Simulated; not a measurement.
# Charge state 0 of F_i (void) in SiC (P6_3mc), part 2 of 2

One charge state (0) of a interstitial in SiC (P6_3mc), run in a cell of 108 host atoms with 1 F put in.

Plane-wave PAW DFT, r2SCAN; relaxation and single points of a defect supercell.

So far: Set-up; Relaxing the atoms, r2SCAN.

## (3) Levels and charges at this geometry

Level of this step: plane-wave PAW DFT, r2SCAN; single point of a neutral defect supercell on the structure relaxed with r2SCAN; PAW set soft_1.

Defect states can disperse in a cell of this size, so the energy is taken again at a 2×2×2 shifted mesh, on the relaxed structure. This run also reports how far each state near the gap is spread, and the spin density at the nuclei.

The sampling is now a 2×2×2 shifted mesh.

Input file q0_M1.point/input.yaml:

```yaml
crystal:
  checkpoint: "../q0_M1.relax.run"
  host: checkpoint
basis:
  ecutwfc: 500
  xc_grid: 2
hamiltonian:
  xc: r2scan
  pseudopotentials: { kind: paw, paw: { folder: soft_1 } }
kpoints:
  mp_grid: { grid: [2, 2, 2], shift: [0.5, 0.5, 0.5] }
magnetization:
  spin_polarized: true
  initial_magnetization: 1
  spin_locking: { lock_magnetization: hard }
scf:
  occupations: { method: fermi_dirac, width: 0.01 }
  max_iter: 60
output:
  forces: true
  eigenvalues: true
  charged_corrections:
    epsilon: [7.09, 7.09, 7.35]
    static_epsilon: [10.43, 10.43, 10.95]
    defect_position: [0.111111, 0.222222, 0.437048]
  eigenstates: { localisation: true }
  populations: true
  efg: {}
  band_densities: [{ bands: [v1, v1] }, { bands: [c1, c1] }]
  write_density: true
  write_potential: true
  volumetric_format: npy
  elf: true
checkpoint:
  read: "../q0_M1.relax.run"
  write: "../q0_M1.point.run"
  compress: false
  write_wavefunctions: false
  write_every: 100000
```

The run is started by

```
dft run input.yaml --threads 4 --pin off --max-ram 15073MiB --backend cpu --events-out ev --progress --plain --runs-dir out
```

Numbers of over 12 decimals in the logs are rounded to 6 here.

The log of the run:

```text
[...]
crystal.checkpoint: the structure is that of <dir>, a `relax` run, at its step 7: its result, under r2scan at a charge of 0 e; 109 atoms read, 0 with a starting moment; crystal.structure_sha256 for this input is
[...]
Crystal: 109 atoms, lattice volume = 1116.095 Å³
Basis set: ecut = 500 eV, 28399 PW (Γ), exchange–correlation on 144×144×240 points (8 copies of the dense FFT grid, shifted against one another)
Bands: 329, of which v1, the nominal top of the filled ones, is band 220 counted from 1 (219 counted from 0)
Symmetry: 1 space group operations
[...]
k-points: 4 of 8 (time reversal used)
[...]
Stability of the state it starts from, as read at its close in the collinear treatment: not read, because the mixer in use, unlike msr1, does not test its closes by its own steps (another_mixer); its run was given moments
Starting moments: Σ|m| = 1 μB on 109 of 109 sites; this step starts from the density that it was given
[...]
SCF iter   1: F=—  HF=-48936.561902 eV  |F-HF|=—  |Δ(HF+E_count)|=         —  Δρ=1.66e-3 (↑1.51e-3 ↓1.66e-3)  dr2=8.39e-2  dr2_τ=1.18e-3  dr2_m=5.38e-3  M=1.000 μB ∫|m|=1.141 μB  β_m=1.20  ethr=1.96e-5  ⟨swp⟩=9.1  Hψ=20039  notcnv=0
[...]
spin=Collinear: Kerker preconditioning applied to the charge; magnetization (m = ρ↑ − ρ↓) channel mixes plain (no charge-response kernel on spin).
SCF iter   2: F=—  HF=-48936.571641 eV  |F-HF|=—  |Δ(HF+E_count)|=   9.74e-3  Δρ=1.07e-3 (↑1.06e-3 ↓1.07e-3)  dr2=4.89e-2  dr2_τ=9.62e-5  dr2_m=9.94e-5  M=1.000 μB ∫|m|=1.139 μB  β_m=1.20  ethr=1.91e-5  ⟨swp⟩=4.8  Hψ=5351  notcnv=0  κ⁻¹=1.0e0(r=1)
[...]
SCF iter  17: F=-48936.571856 eV  HF=-48936.571856 eV  |F-HF|=2.34e-9  |Δ(HF+E_count)|=   5.39e-9  Δρ=3.04e-7 (↑3.04e-7 ↓2.97e-7)  dr2=5.55e-9  dr2_τ=1.85e-11  dr2_m=7.33e-11  M=1.000 μB ∫|m|=1.138 μB  ethr=3.74e-12  ⟨swp⟩=7.2  Hψ=12407  notcnv=0
SCF 1 converged in 17 iterations: F = -48936.571856 eV  dr2 = 5.55e-9
[...]
this state was not tested for a lower state beside it, because the mixer in use, unlike msr1, does not test its closes by its own steps (another_mixer; see scf.mixing.algorithm and scf.lower_state_search)
SCF converged after 17 iterations
Magnetization: 1.0000 μB (220.0000 up, 219.0000 down)
Absolute magnetization: 1.1415 μB (∫|ρ↑−ρ↓|, with the PAW one-centre terms)
[...]
Per-site moments (μB) at R_I (Å): [(9.257997407017227e-5, 0.776426), (0.000877447, 0.777922), (0.000521814, 0.761296), [... 106 left out ...]
Free energy (F): -48936.571856 eV
[...]
Internal energy: -48936.566813 eV  (E = F + TS)
E sigma→0 (E₀):  -48936.569335 eV
Entropy (-TS):   -0.005043 eV (-0.046 meV/atom)
Fermi energy:    9.360927 (↑ 10.757989, ↓ 9.298898) eV
[...]
--- Forces (eV/Å), atoms counted from 1 ---
  atom   1  Si    -0.01062123     0.00376533     0.00395282
  atom   2  Si     0.04341023    -0.04861599    -0.03107343
  [... 2 atoms left out ...]
  atom   5  Si    -0.21028102     0.11062789     0.04638386
  [... 2 atoms left out ...]
  atom   8  C      0.01367031     0.03450210     0.01462665
  [... 5 atoms left out ...]
  atom  14  Si     0.00966439    -0.03353362    -0.06353333
  [... 2 atoms left out ...]
  atom  17  Si    -0.11459278     0.02772062    -0.10402883
  [... 2 atoms left out ...]
  atom  20  C     -0.04843755     0.00928829     0.00847611
  [... 32 atoms left out ...]
  atom  53  Si    -0.04667232     0.09248454    -0.06962414
  [... 2 atoms left out ...]
  atom  56  C      0.01301051    -0.05013778     0.12519915
  [... 17 atoms left out ...]
  atom  74  Si     0.02800788    -0.03272421    -0.01057221
  [... 34 atoms left out ...]
  atom 109  F      0.00383332     0.07655115    -0.00672030
  max |Σ_I F_I| component: 4.93e-2 eV/Å
--- PAW observables at the nuclei: V_zz in 10²¹ V/m², potentials from the cell's mean, atoms counted from 1 ---
  [... 2 lines on atoms farther from the defect left out ...]
  atom   2  Si V_zz =    +0.445574   η = 0.0901   by run symmetry: allowed
            electrostatic potential = -1361.568316 V   contact ρ = 12851.179214 e/Å³   contact ρ_s (e/Å³): all electrons -0.055984, valence -0.053575
  [... 4 lines on atoms farther from the defect left out ...]
  atom   5  Si V_zz =    +1.542990   η = 0.2081   by run symmetry: allowed
[...]
atom   8  C  V_zz =    -0.839743   η = 0.2381   by run symmetry: allowed
[...]
atom  14  Si V_zz =    +0.499742   η = 0.5437   by run symmetry: allowed
[...]
atom  17  Si V_zz =    +1.644990   η = 0.1593   by run symmetry: allowed
[...]
atom  20  C  V_zz =    -0.983402   η = 0.0322   by run symmetry: allowed
[...]
atom  53  Si V_zz =    +1.648072   η = 0.2874   by run symmetry: allowed
[...]
atom  56  C  V_zz =    -0.813344   η = 0.2848   by run symmetry: allowed
[...]
atom  74  Si V_zz =    +0.433702   η = 0.5360   by run symmetry: allowed
[...]
atom 109  F  V_zz =    -6.703286   η = 0.0364   by run symmetry: allowed
[...]
--- Band table (eV; the first three rows and the last of 8) ---
[...]
[... further k-points left out ...]
--- Löwdin populations: 109 sites ---
  site symbol       q [e]    m [muB]
     0     Si      2.9335    -0.0024
     1     Si      2.9475    -0.0030
  [... 2 atoms left out ...]
     4     Si      2.8958    -0.0017
  [... 2 atoms left out ...]
     7      C      4.9447     0.0346
  [... 5 atoms left out ...]
    13     Si      2.9466    -0.0033
  [... 2 atoms left out ...]
    16     Si      2.8947    -0.0020
  [... 2 atoms left out ...]
    19      C      4.9445     0.0332
  [... 32 atoms left out ...]
    52     Si      2.8943    -0.0018
  [... 2 atoms left out ...]
    55      C      4.9451     0.0350
  [... 17 atoms left out ...]
    73     Si      2.9472    -0.0033
  [... 34 atoms left out ...]
   108      F      7.4352     0.0056
  spilling = 0.010171 (of n_electrons = 439.000000)
--- Band densities, each state counted as filled ---
  window                                       electrons  max residual (eV)  cut levels
  bands: [v1, v1]                    1.000000 + 1.000000             7.9e-5           0
  bands: [c1, c1]                    1.000000 + 1.000000             1.3e-4           0
```

The job ended after 12 min (4 threads of Arm Neoverse V1, shared host; peak memory 9.2 GiB; 47 min of CPU time).

Under r2SCAN at a 2×2×2 shifted mesh the largest force component on this structure is 0.21 eV/Å, so it isn't at rest in these settings.

From eigenstates.tsv, first k-point; energies on the run's zero. The participation number counts the atoms that a state is spread over, of 109; bands count from 0.

| spin | band | energy (eV) | occupation | participation | largest share on | share |
| --- | --- | --- | --- | --- | --- | --- |
| down | 214 | 8.823 | 1.00 | 55.5 | C23 | 0.05 |
| down | 215 | 8.884 | 1.00 | 69.1 | C91 | 0.03 |
| down | 216 | 9.019 | 1.00 | 76.8 | C95 | 0.02 |
| down | 217 | 9.033 | 1.00 | 75.1 | C8 | 0.03 |
| down | 218 | 9.159 | 1.00 | 57.2 | C11 | 0.06 |
| down | 219 | 9.289 | 0.74 | 71.2 | C83 | 0.04 |
| down | 220 | 12.316 | 0.00 | 90.9 | Si28 | 0.02 |
| down | 221 | 12.354 | 0.00 | 78.7 | Si64 | 0.02 |
| down | 222 | 12.614 | 0.00 | 91.3 | Si63 | 0.02 |
| down | 223 | 12.705 | 0.00 | 76.2 | Si39 | 0.03 |
| down | 224 | 12.945 | 0.00 | 101.6 | Si28 | 0.01 |
| up | 214 | 8.787 | 1.00 | 55.8 | C23 | 0.04 |
| up | 215 | 8.861 | 1.00 | 69.4 | C91 | 0.03 |
| up | 216 | 8.985 | 1.00 | 77.5 | C95 | 0.02 |
| up | 217 | 9.002 | 1.00 | 75.8 | C8 | 0.03 |
| up | 218 | 9.131 | 1.00 | 60.4 | C11 | 0.05 |
| up | 219 | 9.254 | 1.00 | 72.5 | C83 | 0.04 |
| up | 220 | 12.308 | 0.00 | 91.5 | Si28 | 0.02 |
| up | 221 | 12.346 | 0.00 | 78.9 | Si64 | 0.02 |
| up | 222 | 12.605 | 0.00 | 91.6 | Si63 | 0.02 |
| up | 223 | 12.695 | 0.00 | 76.4 | Si39 | 0.03 |
| up | 224 | 12.938 | 0.00 | 101.7 | Si28 | 0.01 |

Löwdin populations of the atoms near the centre, and their excess over far atoms of the same element, which can also hold differences between inequivalent host sites (the log counts sites from 0):

| atom | distance from the centre (Å) | electrons | excess |
| --- | --- | --- | --- |
| F109 | 0.31 | 7.435 | - |
| Si53 | 1.99 | 2.894 | -0.046 |
| Si5 | 1.99 | 2.896 | -0.044 |
| Si17 | 2.00 | 2.895 | -0.045 |
| C56 | 2.09 | 4.945 | -0.028 |
| C8 | 2.09 | 4.945 | -0.028 |
| C20 | 2.10 | 4.944 | -0.029 |
| Si2 | 2.38 | 2.948 | 0.008 |

The atoms' spheres hold 0.71 of the 1 μB, none over 0.03 μB.

Isotropic hyperfine couplings from the contact spin densities (Fermi contact term with core polarisation, no dipolar part), the largest:

| atom | isotope | distance from the centre (Å) | contact spin density (e/Å³) | A (MHz) |
| --- | --- | --- | --- | --- |
| Si17 | 29Si | 2.00 | -0.0757 | 10.0 |
| Si5 | 29Si | 1.99 | -0.0672 | 8.9 |
| Si53 | 29Si | 1.99 | -0.0668 | 8.8 |
| Si77 | 29Si | 3.70 | -0.0667 | 8.8 |
| Si65 | 29Si | 3.70 | -0.0641 | 8.4 |
| Si101 | 29Si | 4.79 | -0.0623 | 8.2 |
| Si41 | 29Si | 3.69 | -0.0577 | 7.6 |
| Si89 | 29Si | 4.79 | -0.0576 | 7.6 |
| Si29 | 29Si | 4.79 | -0.0566 | 7.5 |
| Si2 | 29Si | 2.38 | -0.0560 | 7.4 |

Spin density in the ac plane at fractional y = 0.222, through the centre, with atoms of Si and C and F within 0.45 Å of it.

Ten even steps from '0' (-0.04 × 1e-2 e/Å³) to '9' (1.02 × 1e-2 e/Å³), each cell a mean:
```
00110000000110000000100000
00000000000000000000000000
00000011000000011000000011
00000011100000111100000111
00000000000000000000100000
01331000002331000013420000
14775100025774100137852000
12454200014663100024773100
00010000000110000000110000
00000001100000001000000011
20000025420000134210000255
20000135410000024310000266
01892000000000000000000000
01692000000000000000000000
00000133200000122100000232
00000135300000133100001343
00000001000000000000000010
00000000000000000000000000
00000001100000001000000011
10000001110000011100000011
00000000000000000000000000
01332000001321000002320000
01452000002541000013531000
01453100002442000013531000
```
Columns run along a (9.2 Å), rows up along c (15.1 Å). Atoms in or near the plane, at fractional coordinates: Si at (0.11, 0.83), Si at (0.11, 0.17), C at (0.11, 0.71), C at (0.11, 0.04), Si at (0.45, 0.83), Si at (0.44, 0.17), C at (0.45, 0.71), C at (0.45, 0.04), Si at (0.78, 0.83), Si at (0.78, 0.17), C at (0.78, 0.71), C at (0.78, 0.04), F at (0.11, 0.46).

Electrostatic potential energy in the ac plane at fractional y = 0.222, through the centre, with atoms of Si and C and F within 0.45 Å of it. With pseudopotentials it is smooth inside the atoms' cores, unlike the true potential.

Values in eV, 13 rows by 16 columns, each cell a mean:
```
  9  11  11   9   5   8  10  10  10   6   6  10  10  11   8   5
  3 -10  -9   4   9   7  -7 -10  -2   9   8  -2 -10  -7   8   9
  0 -12 -13   1  11   6 -11 -11  -6  10   9  -7 -11 -11   7  11
  6 -20 -18   7   8   8 -12 -23  -1   9   9  -2 -24  -9   9   8
  8   4   4   7   2   6   6   3   7   3   4   8   2   7   5   2
 11  13  13  11   9  10  13  13  12   9   9  12  13  13  10   9
  4 -10  -8   4   0   5  11  12   9   3   3   9  12  11   5   0
  9  -6  -4   9   9  11  13  13  12   9  10  12  13  12  10   9
  8  11  11   7   1   5  11  12   9   1   3   9  12  10   4   1
 10   9   9  10   9  10   9   9  10   9  10  10   9  10  10   9
 -3 -15 -16  -1   9   4 -16 -14  -9   8   8 -11 -13 -15   6   9
  6 -10  -9   7  11   9  -5 -11   2  11  10   0 -12  -4  10  11
  4 -23 -21   5   3   5 -14 -26  -2   5   4  -4 -26 -12   6   3
```
Columns run along a (9.2 Å; values clipped at the 3rd and 97th percentile), rows up along c (15.1 Å). Atoms in or near the plane, at fractional coordinates: Si at (0.11, 0.83), Si at (0.11, 0.17), C at (0.11, 0.71), C at (0.11, 0.04), Si at (0.45, 0.83), Si at (0.44, 0.17), C at (0.45, 0.71), C at (0.45, 0.04), Si at (0.78, 0.83), Si at (0.78, 0.17), C at (0.78, 0.71), C at (0.78, 0.04), F at (0.11, 0.46).

Valence density in the ac plane at fractional y = 0.222, through the centre, with atoms of Si and C and F within 0.45 Å of it. It is the smooth field of the valence electrons, not physical close to the nuclei.

Ten steps, logarithmic in the rise over the least value, from '_' (0.05 × 1e0 e/Å³) to '@' (8.47 × 1e0 e/Å³), each cell a mean:
```
::--------::::::::::--------::::::::::------::::::::
::..........::::::::........::::::::..........::::::
----::::::------------::::------------::::::--------
==--::..----------==--::::--==----==--::..::--------
::----------::::::::--------::::::::----------::::::
::==++++==--......--==++++==::....::--==++==--::....
--++******==--::--==++****++==::::--++******++--::::
==++****++==--::--==++****++==------++++**++==------
::::------::::::::::::----::::::::::::------::::::::
....______..::::::..______..::::::::..______..::::::
::..____..::--====::..____..--====--::..__..::--====
----====----======--..__..::--======::..__..::======
--##@@@@##==----::::..____..::----::..______..::----
--**%%@@##--::::::..________..::::::..______..::::::
::::::--::::--==--::..____..--====--::..__..::--====
--::..__..--======--......::--======::..__..::======
::..____..::------::..____..::----::..____....::----
::....__....::::::....__....::::::::....__....::::::
----::::------------::::::------------::::::--------
----::::--------------..::--==--------::..::--------
::----------::::::::--------::::::::----------::::::
::==++++==--......--==++++==::....::--==++==--::....
--++******==--::::==++****++==::::--++******++--::::
==++****++==------==++****++==------++++**++++------
```
Columns run along a (9.2 Å), rows up along c (15.1 Å). Atoms in or near the plane, at fractional coordinates: Si at (0.11, 0.83), Si at (0.11, 0.17), C at (0.11, 0.71), C at (0.11, 0.04), Si at (0.45, 0.83), Si at (0.44, 0.17), C at (0.45, 0.71), C at (0.45, 0.04), Si at (0.78, 0.83), Si at (0.78, 0.17), C at (0.78, 0.71), C at (0.78, 0.04), F at (0.11, 0.46).

From the caveats of place-levels on the r2SCAN run of this state at a 2×2×2 shifted mesh, each cut to its opening words:

- charge 0 (1 μB): its alignment with the host at atomic sites is doubtful: the mean over the far sites moves by +0.0545 eV from their farther parts to their nearer, more than [...]
- charge 0 (1 μB): its sublattices stand up to 0.0166 Å off the host's, which by the two runs' forces adds about +0.01 eV to its energy against the host's, and moves the band [...]
- charge 0 (1 μB): its moments are held at its close (magnetization.spin_locking), by a field of 0.062 eV a Bohr magneton, and its energy and levels are of the state that this [...]
- charge 0 (1 μB): flagged: stability check not made

## (4) Outcome

| Item | Value |
| --- | --- |
| charge | 0 |
| total moment | 1.00 μB, locked in the input |
| energy gained in the first finished relaxation of this state as set up | 4.63 eV, from the start as set up |
| largest displacement from the places given at the start | 0.31 Å |
| neighbours of F109 | Si 1.86, Si 1.86, Si 1.87, C 2.26, C 2.26, C 2.26, C 2.28, C 2.28, C 2.29 Å |
| states at the filling edge | filled in part |

What this shows: At charge 0 the cell relaxes by 4.63 eV from its start (a figure that depends in part on that start) in its first finished relaxation; after the last one (r2SCAN) atoms stand up to 0.31 Å from the places given at the start. place-levels (r2SCAN) holds charge 0 at 1 μB, and puts (0/−1) at 0.03 eV above the valence top, with a gap of 2.37 eV. The energy fell by 4.632 eV from the randomly displaced start; against the sites as typed, F109 ends farthest off, by 0.31 Å, once the mean shift is taken out. Under r2SCAN at a 2×2×2 shifted mesh, some levels at the filling edge are filled in part, under a smearing of 0.01 eV. Limits: r2SCAN makes the gap too small and tends to spread out bound carriers; force components of up to 0.21 eV/Å remain in a run at the final settings.

[Logs are printed without paths, hosts, clocks, repeated set-up lines and the standing remarks that a program may print on its own settings, such as how far it seeks lower states.]

[Hosts, paths, dates, database ids (printed as entryN), source tags and the programs' standing remarks are cut or masked in the printed files.]

[A defect's name tells the site on which it was built; relaxed atoms can leave that site.]

[For some hosts the program warned that the k-mesh of the response run may be too coarse for force constants and the static dielectric constant; such warnings are not shown here.]
